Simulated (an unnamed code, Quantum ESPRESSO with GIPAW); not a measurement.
## 19F and 137Ba NMR of BaF2, calculated

Wanted: NMR shieldings and quadrupolar couplings for each site of BaF2.

Program: Quantum ESPRESSO with GIPAW 8.0dev (patched build). Level of theory: DFT, PBE, plane-wave PAW (pslibrary 1.0.0 recipes), scalar-relativistic, GIPAW; a patched development version of the program. Results are calculated unless marked as measured.

## 1. Starting point

It takes space group P6_3/mmc (No. 194, hexagonal). Conventional cell: a = 4.455 Å, b = 4.455 Å, c = 6.217 Å, α = 90.00°, β = 90.00°, γ = 120.00°. Ba has 11 F at 2.57 to 3.11 Å nearest. Nearest to F lie 5 Ba at 2.57 to 3.11 Å. F has 6 F at 3.01 Å and 6 Ba at 3.01 Å nearest. Farther neighbours and most contacts between anions are not listed.

The cell is a computed entry of the Materials Project; it need not be the form that is stable at ambient conditions.

## 2. Ground state

The shielding is a linear response of the occupied states, which this run provides. It is converged far beyond what an energy needs, since the response uses the wavefunctions themselves. No empty states are asked for: the response is solved without them. The mesh has a spacing of 0.41 Å⁻¹ at most. The PAW files were made with ld1.x from the pslibrary 1.0.0 recipes, with GIPAW reconstruction switched on.

File scf.in:

```
&control
  calculation = 'scf'
  prefix = 'x'
  outdir = './tmp/'
  pseudo_dir = './'
/
&system
  ibrav = 0
  nat = 6
  ntyp = 2
  ecutwfc = 55
  ecutrho = 330
  nbnd = 24
/
&electrons
  conv_thr = 1.0d-10
  mixing_beta = 0.7
  electron_maxstep = 100
/
ATOMIC_SPECIES
  Ba 137.327 Ba.pbe-spn-kjpaw_psl.1.0.0-gipaw.UPF
  F 18.998 F.pbe-n-kjpaw_psl.1.0.0-gipaw.UPF
CELL_PARAMETERS angstrom
  4.45539047 0.00000000 0.00000000
  -2.22769523 3.85848133 0.00000000
  0.00000000 0.00000000 6.21667000
ATOMIC_POSITIONS crystal
  Ba 0.66666667 0.33333333 0.75000000
  Ba 0.33333333 0.66666667 0.25000000
  F 0.33333333 0.66666667 0.75000000
  F 0.66666667 0.33333333 0.25000000
  F 0.00000000 0.00000000 0.00000000
  F 0.00000000 0.00000000 0.50000000
K_POINTS automatic
  4 4 3 0 0 0
```

Started as:

```
> mpirun -np 2 pw.x -nk 2 -in scf.in > scf.out
```

What it wrote:

```text
[...]
as large as its charge; the limit is 4.5
     Functions over the limit replaced by smooth ones with the moment of the charge, as mend_augmentation asks: 4
     This moves results (see INPUT_PW). Waves and levels in the save fit builds from 8.0dev_s219 on
     using ibrav=0 with symmetry is DISCOURAGED, use correct ibrav instead

     bravais-lattice index     =            0
     lattice parameter (alat)  =       8.4195  a.u.
     unit-cell volume          =     721.2014 (a.u.)^3
     number of atoms/cell      =            6
     number of atomic types    =            2
     number of electrons       =        48.00
     number of Kohn-Sham states=           24
     kinetic-energy cutoff     =      55.0000  Ry
     charge density cutoff     =     330.0000  Ry
     scf convergence threshold =      1.0E-10
     mixing beta               =       0.7000
     number of iterations used =            8  plain     mixing
     Exchange-correlation= SLA-PW-PBX-PBC
                           (   1   4   3   4   0   0   0)
[...]
Ba               10.00   137.32700     Ba( 1.00)
     F                 7.00    18.99800     F ( 1.00)

     24 Sym. Ops., with inversion, found (12 have fractional translation)
[...]
number of k points=     8
[...]
Dense  grid:    73009 G-vectors     FFT dimensions: (  50,  50,  72)

     Smooth grid:    39703 G-vectors     FFT dimensions: (  40,  40,  60)

     Check: negative core charge=   -0.000002

     Initial potential from superposition of free atoms

     starting charge      47.9660, renormalised to      48.0000
     Starting wfcs are   26 randomized atomic wfcs

     Self-consistent Calculation

     iteration #  1     ecut=    55.00 Ry     beta= 0.70
     Davidson diagonalization with overlap
     ethr =  1.00E-02,  avg # of iterations =  1.9

     total energy              =   -1110.36107946 Ry
     estimated scf accuracy    <       0.86889566 Ry

     iteration #  2     ecut=    55.00 Ry     beta= 0.70
     Davidson diagonalization with overlap
     ethr =  1.81E-03,  avg # of iterations =  3.9

     total energy              =   -1110.58684389 Ry
     estimated scf accuracy    <       1.30722487 Ry

     iteration #  3     ecut=    55.00 Ry     beta= 0.70
     Davidson diagonalization with overlap
     ethr =  1.81E-03,  avg # of iterations =  2.4

     total energy              =   -1110.81775788 Ry
     estimated scf accuracy    <       0.00935179 Ry

[...]
total energy              =   -1110.82857026 Ry
[...]
iteration # 14     ecut=    55.00 Ry     beta= 0.70
     Davidson diagonalization with overlap
     ethr =  1.27E-12,  avg # of iterations =  4.4

     total energy              =   -1110.82857026 Ry
     estimated scf accuracy    <          4.5E-10 Ry

     iteration # 15     ecut=    55.00 Ry     beta= 0.70
     Davidson diagonalization with overlap
     ethr =  9.31E-13,  avg # of iterations =  2.0

     End of self-consistent calculation
     [one-electron energies left out]

!    total energy              =   -1110.82857026 Ry
     total all-electron energy =    -33342.665407 Ry
     estimated scf accuracy    <          2.8E-11 Ry

     The total energy is the sum of the following terms:
     one-electron contribution =     -85.62084425 Ry
     hartree contribution      =      75.60446066 Ry
     xc contribution           =     -79.25561581 Ry
     ewald contribution        =    -226.95208847 Ry
     one-center paw contrib.   =    -794.60448240 Ry

     convergence has been achieved in  15 iterations
[...]
JOB DONE.
```

Hardware: 2 MPI ranks of Arm Neoverse V1, shared host.

It converged in 15 cycles to an estimated accuracy of 3e-11 Ry, on 8 irreducible k-points.

## 3. Shieldings

The job finds the current that a weak uniform field induces (applied as a long wave, q_gipaw) and the field that this current makes at each nucleus. On atoms with p or d valence electrons much of the paramagnetic part arises close to the nucleus, where the PAW partial waves rebuild the true states. pawproj makes the reconstruction use the PAW data sets' own projectors.

File nmr.in:

```
&inputgipaw
  job = 'nmr'
  prefix = 'x'
  tmp_dir = './tmp/'
  restart_mode = 'from_scratch'
  verbosity = 'low'
  q_gipaw = 0.01
  spline_ps = .true.
  conv_threshold = 1.0d-14
  use_nmr_macroscopic_shape = .true.
  pawproj(1) = .true.
  pawproj(2) = .true.
/
```

Started as:

```
> mpirun -np 2 gipaw.x -nk 2 -in nmr.in > nmr.out
```

What it wrote:

```text
[banner, memory and clock lines left out]
[a note of our patched build left out]

     Parallelizing q-star over 1 images

     IMPORTANT: XC functional enforced from input :
     Exchange-correlation= PBE
                           (   1   4   3   4   0   0   0)
     Any further DFT definition will be discarded
     Please, verify this is what you really want

     In Ba.pbe-spn-kjpaw_psl.1.0.0-gipaw.UPF the largest augmentation function (projectors 4 and 5, L = 2) is 15.9 times
     as large as its charge; the limit is 4.5
     Functions over the limit replaced by smooth ones with the moment of the charge, as in the saved run: 4

     Check: negative core charge=   -0.000002
[...]
projs nearly linearly dependent: l=0  n1,n2= 1, 2  s=  0.99046270
[...]
WARNING: some symmetry operations do not permute x, y and z, so the susceptibility and the shape term are
     wrong: all shieldings move alike (in wurtzite BN nosym gave 13 and 6 ppm more at 3 and 6 points an axis).
     Run pw.x with nosym, and raise the mesh until the susceptibility stays

     alpha_pv=     48.6298 eV

     spline_ps is .false., expect some extrapolation errors

     q-space interpolation up to    66.00 Rydberg

     GIPAW job: nmr
     NMR macroscopic correction: yes
             0.6667          0.0000          0.0000
             0.0000          0.6667          0.0000
             0.0000          0.0000          0.6667
[...]
Computing the magnetic susceptibility     isolve=0    ethr=  0.1000E-13
     Starting from scratch
     k-point #    1 of     4      pool #  1
[...]
End of magnetic susceptibility calculation

     f-sum rule (1st term):
           -48.2696          0.0000          0.0000
             0.0000        -48.2696          0.0000
             0.0000          0.0000        -48.2642

     f-sum rule (2nd term):
            -0.9137          0.0000         -0.0000
             0.0000         -0.9137          0.0000
             0.0000         -0.0000         -0.9222

     f-sum rule (should be   -49.1718):
           -49.1834          0.0000          0.0000
             0.0000        -49.1834          0.0000
             0.0000         -0.0000        -49.1864

[... susceptibilities left out ...]
     Contributions to the NMR chemical shifts: -------------------------------

     Macroscopic shape contribution in ppm:                   10.27
            10.0120         -0.0000         -0.0000
            -0.0000         10.0120          0.0000
            -0.0000         -0.0000         10.8005

     Core contribution in ppm:

     Atom  1  Ba  pos: (  0.500000  0.288675  1.046486)  core sigma:        6129.78
     Atom  2  Ba  pos: ( -0.000000  0.577350  0.348829)  core sigma:        6129.78
     Atom  3  F   pos: ( -0.000000  0.577350  1.046486)  core sigma:         306.42
     Atom  4  F   pos: (  0.500000  0.288675  0.348829)  core sigma:         306.42
     Atom  5  F   pos: (  0.000000  0.000000  0.000000)  core sigma:         306.42
     Atom  6  F   pos: (  0.000000  0.000000  0.697657)  core sigma:         306.42

     Bare contribution in ppm:

     Atom  1  Ba  pos: (  0.500000  0.288675  1.046486)  bare sigma:         105.02
[...]
Atom  2  Ba  pos: ( -0.000000  0.577350  0.348829)  bare sigma:         105.02
[...]
Atom  3  F   pos: ( -0.000000  0.577350  1.046486)  bare sigma:          52.92
[...]
Atom  4  F   pos: (  0.500000  0.288675  0.348829)  bare sigma:          52.92
[...]
Atom  5  F   pos: (  0.000000  0.000000  0.000000)  bare sigma:          74.92
[...]
Atom  6  F   pos: (  0.000000  0.000000  0.697657)  bare sigma:          74.92
[...]
Diamagnetic contribution in ppm:

     Atom  1  Ba  pos: (  0.500000  0.288675  1.046486)  dia sigma:         -38.65
[...]
Atom  2  Ba  pos: ( -0.000000  0.577350  0.348829)  dia sigma:         -38.65
[...]
Atom  3  F   pos: ( -0.000000  0.577350  1.046486)  dia sigma:          42.96
[...]
Atom  4  F   pos: (  0.500000  0.288675  0.348829)  dia sigma:          42.96
[...]
Atom  5  F   pos: (  0.000000  0.000000  0.000000)  dia sigma:          42.69
[...]
Atom  6  F   pos: (  0.000000  0.000000  0.697657)  dia sigma:          42.69
[...]
Paramagnetic contribution in ppm:

     Atom  1  Ba  pos: (  0.500000  0.288675  1.046486)  para sigma:       -3293.60
[...]
Atom  2  Ba  pos: ( -0.000000  0.577350  0.348829)  para sigma:       -3293.60
[...]
Atom  3  F   pos: ( -0.000000  0.577350  1.046486)  para sigma:           6.75
[...]
Atom  4  F   pos: (  0.500000  0.288675  0.348829)  para sigma:           6.75
[...]
Atom  5  F   pos: (  0.000000  0.000000  0.000000)  para sigma:         116.96
[...]
Atom  6  F   pos: (  0.000000  0.000000  0.697657)  para sigma:         116.96
[...]
Paramagnetic US occ-occ contribution in ppm:

     Atom  1  Ba  pos: (  0.500000  0.288675  1.046486)  para_oo sigma:         -10.09
[...]
Atom  2  Ba  pos: ( -0.000000  0.577350  0.348829)  para_oo sigma:         -10.09
[...]
Atom  3  F   pos: ( -0.000000  0.577350  1.046486)  para_oo sigma:           1.54
[...]
Atom  4  F   pos: (  0.500000  0.288675  0.348829)  para_oo sigma:           1.54
[...]
Atom  5  F   pos: (  0.000000  0.000000  0.000000)  para_oo sigma:           0.83
[...]
Atom  6  F   pos: (  0.000000  0.000000  0.697657)  para_oo sigma:           0.83
[...]
Paramagnetic US L_R Q_R contribution in ppm:

     Atom  1  Ba  pos: (  0.500000  0.288675  1.046486)  para_lq sigma:        2399.24
[...]
Atom  2  Ba  pos: ( -0.000000  0.577350  0.348829)  para_lq sigma:        2399.24
[...]
Atom  3  F   pos: ( -0.000000  0.577350  1.046486)  para_lq sigma:        -307.43
[...]
Atom  4  F   pos: (  0.500000  0.288675  0.348829)  para_lq sigma:        -307.43
[...]
Atom  5  F   pos: (  0.000000  0.000000  0.000000)  para_lq sigma:        -319.23
[...]
Atom  6  F   pos: (  0.000000  0.000000  0.697657)  para_lq sigma:        -319.23
[...]
Total NMR chemical shifts in ppm: ---------------------------------------
     (adopting the Simpson convention for anisotropy and asymmetry)-----------

     Atom  1  Ba  pos: (  0.500000  0.288675  1.046486)  Total sigma:        5301.96
          5367.8287          0.0000          0.0000
             0.0000       5367.8287          0.0000
             0.0000          0.0000       5170.2278

     Ba      1    anisotropy:   -197.60    eta:    0.0000
[...]
Atom  2  Ba  pos: ( -0.000000  0.577350  0.348829)  Total sigma:        5301.96
[... its tensor is left out ...]
     Atom  3  F   pos: ( -0.000000  0.577350  1.046486)  Total sigma:         113.43
           126.9934          0.0000         -0.0000
             0.0000        126.9934          0.0000
            -0.0000          0.0000         86.3016

     F       3    anisotropy:    -40.69    eta:    0.0000
[...]
Atom  4  F   pos: (  0.500000  0.288675  0.348829)  Total sigma:         113.43
[... its tensor is left out ...]
     Atom  5  F   pos: (  0.000000  0.000000  0.000000)  Total sigma:         232.85
           227.4130          0.0000          0.0000
             0.0000        227.4130          0.0000
             0.0000          0.0000        243.7296

     F       5    anisotropy:     16.32    eta:    0.0000
[...]
Atom  6  F   pos: (  0.000000  0.000000  0.697657)  Total sigma:         232.85
[... its tensor is left out ...]
```

The f-sum rule is met to 0.015 of 49.2 (0.03 %). Converged shieldings require that this miss be small, but a small miss does not prove them. gipaw.x warns that with these symmetry operations the susceptibility and the shape term are unreliable; the other terms are not touched. This build smooths some augmentation functions of the files as it reads them, which, it says, moves results; by how much was not measured here.

From the symmetric part of each tensor, with principal values σ11 ≤ σ22 ≤ σ33: σ_iso is their mean, the span is σ33 − σ11 and the skew 3(σ_iso − σ22)/span. (gipaw.x prints an anisotropy in another convention.)

| site | atom no. | atoms in cell | σ_iso (ppm) | span (ppm) | skew |
| --- | --- | --- | --- | --- | --- |
| Ba | 1 | 2 | 5292 | 198 | -1.00 |
| F(1) | 3 | 2 | 103.2 | 41.5 | -1.00 |
| F(2) | 5 | 2 | 222.6 | 15.5 | 1.00 |

The printed totals hold a macroscopic shape term of 10.3 ppm, which is taken off the shieldings here and below (some reference lines add a sphere's term back, as they say). It is the term of a spherical sample, from the valence susceptibility, a rough estimate, since the susceptibility converges slowly and lacks part of the PAW terms, above all in hexagonal and trigonal cells. Differences within the crystal don't depend on it, but shieldings of different compounds can't be compared to better than a few ppm without it.

An axis of order three or more runs through Ba, F(1) and F(2), so two principal values coincide and the skew is ±1. In this run the largest span among the lighter atoms is that of F(1) (site symmetry -6m2), with principal values 75.5, 117.0 and 117.0 ppm.

## 4. Quadrupolar couplings

137Ba has a quadrupole moment, which couples to the field gradient and broadens the lines. The gradient is a property of the ground-state density and needs no response; it is taken from a second code that counts the whole PAW charge. C_Q = eQV_zz/h, with Q = 0.236 barn for 137Ba.

This step: DFT, PBE, plane-wave PAW, default files (PAW set soft_2), scalar-relativistic, field gradients (unnamed code), on the same atoms.

The gradients were asked for in a first single point on this cell, whose log ends:

```text
[... set-up, SCF cycles and energies left out ...]
--- PAW observables at the nuclei: V_zz in 10²¹ V/m², potentials from the cell's mean, atoms counted from 1 ---
  atom   1  Ba V_zz =   +18.602653   η = 0.0000   by run symmetry: allowed   C_q = +106.1552 MHz
  atom   2  Ba V_zz =   +18.602653   η = 0.0000   by run symmetry: allowed   C_q = +106.1552 MHz
  atom   3  F  V_zz =    +2.041304   η = 0.0000   by run symmetry: allowed
  atom   4  F  V_zz =    +2.041304   η = 0.0000   by run symmetry: allowed
  atom   5  F  V_zz =    -2.160810   η = 0.0000   by run symmetry: allowed
  atom   6  F  V_zz =    -2.160810   η = 0.0000   by run symmetry: allowed
[the lines on potentials at the nuclei are left out]
```

Elapsed: 2.2 s, on 2 threads of Arm Neoverse V1, shared host; peak memory 0.42 GiB.

(Continued in part 2 of 2.)

[Banner, clock, file and message-heading lines were taken out of the pw.x and gipaw.x logs.]

[Logs are printed without paths, hosts, clocks, repeated set-up lines and the standing remarks that a program may print on its own settings, such as how far it seeks lower states.]

[Hosts, paths, dates, database ids (printed as entryN), source tags and the programs' standing remarks are cut or masked in the printed files.]

[Where no reference line passes its bar on scatter, no shift is given, so a measured shift of this compound may stand uncompared.]
